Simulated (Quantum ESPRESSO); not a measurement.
Entries from a set of simulations; values are calculated unless marked as measured.

## Optical response of RbBr

Symmetry: Fm-3m, No. 225, cubic system. Conventional cell: a = 6.854 Å, b = 6.854 Å, c = 6.854 Å, α = 90.00°, β = 90.00°, γ = 90.00°. Rb has 6 Br at 3.43 Å nearest. Br has 6 Rb at 3.43 Å nearest. Farther neighbours and most contacts between anions are not listed.

```
method                                                                                                             : DFT, PBE, plane waves with norm-conserving potentials (PseudoDojo), scalar-relativistic, independent-particle optical response without local fields and without the non-local commutator (and 2 further levels or steps)
program                                                                                                            : Quantum ESPRESSO 7.5
settings of one run                                                                                                : response mesh 9×9×9, line width 0.3 eV, cutoff 70 Ry
cost                                                                                                               : 4 runs, 12 min in all on 4 MPI ranks of Arm Neoverse V1, shared host (the runs of this entry)
notes                                                                                                              : The database entry behind the starting cell differs from later determinations by our own check (about 0.5 % short). Excitons and phonon-assisted transitions are missing, and so are local fields; PBE gaps are as a rule too small, which pulls the onset down and ε∞ up. epsilon.x leaves out the commutator of the non-local potential, so its intensities are off, as a rule too high.
electronic dielectric constant ε∞, mean over x, y and z (by symmetry where fewer were run) (independent particles) : 2.76
main peak of Im epsilon, first axis                                                                                : 7.18 eV
```

At this level (PBE, independent particles) RbBr has ε∞ = 2.76 and n = 1.66 at 1550 nm, and Im ε peaks at 7.2 eV. Distinct maxima of Im ε, read by a parabola through the highest points, lie at 7.18 eV (3.9), 7.59 eV (2.8), 8.94 eV (3.8) and 9.25 eV (3.9).

[Machine, clock, banner and «Message from routine» lines are left out of the logs.]

[Logs are printed without paths, hosts, clocks, repeated set-up lines and the standing remarks that a program may print on its own settings, such as how far it seeks lower states.]

[Hosts, paths, dates, database ids (printed as entryN), source tags and the programs' standing remarks are cut or masked in the printed files.]
